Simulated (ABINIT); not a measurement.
Planning a run of ABINIT 10.8.3 on MoSe2 (P6_3/mmc). The input:

```
acell 3*1.0 Angstrom
rprim 
  3.287999999975 0.000000000006 0.000000000000
  -1.643999999993 2.847491527619 0.000000000000
  0.000000000000 0.000000000000 12.900000000000
ntypat 2
znucl 42 34
natom 6
typat 1 1 2 2 2 2
xred 
  0.333333333333 0.666666666667 0.250000000000
  0.666666666667 0.333333333333 0.750000000000
  0.333333333333 0.666666666667 0.625000000000
  0.666666666667 0.333333333333 0.125000000000
  0.333333333333 0.666666666667 0.875000000000
  0.666666666667 0.333333333333 0.375000000000
pp_dirpath "pseudos"
pseudos "Mo.upf, Se.upf"
ecut 48
ngkpt 3 3 1
nshiftk 1
shiftk 0 0 0
kptopt 1
chksymbreak 0
istwfk *1
occopt 1
irdwfk 1
optdriver 3
nband 148
ecuteps 3.8
inclvkb 2
awtr 1
symchi 1
indata_prefix "in"
outdata_prefix "out"
tmpdata_prefix "tmp"
```

The database entry behind the starting cell has ideal inner coordinates that were not refined, so it need not match the best structure at ambient conditions.

```sh
OMP_NUM_THREADS=1 mpirun -n 4 abinit run.abi > log
```

Q: How long will it take on 4 MPI ranks of Arm Neoverse V1, shared host, and how much memory?

It took 74 s; on shared hardware allow 37 s to 2.5 min. Peak host memory was 1.8 GiB.

[Paths, hosts, dates, memory and timing lines, banners, echoed tables and standing remarks are left out of the program output.]

[Logs are printed without paths, hosts, clocks, repeated set-up lines and the standing remarks that a program may print on its own settings, such as how far it seeks lower states.]

[Runs of the session that timed out or met a known fault of the program may be left out.]

[Hosts, paths, dates, database ids (printed as entryN), source tags and the programs' standing remarks are cut or masked in the printed files.]

[G0W0 gaps are taken among the corrected bands and points alone; a level outside them can change the order at an edge.]

[Where the unnamed code stands beside ABINIT at settings called matched, ABINIT's density can come from a denser mesh and the files from another edition; pairs whose starting gaps differed by over 0.03 eV were left out, so agreement reads better than it is.]
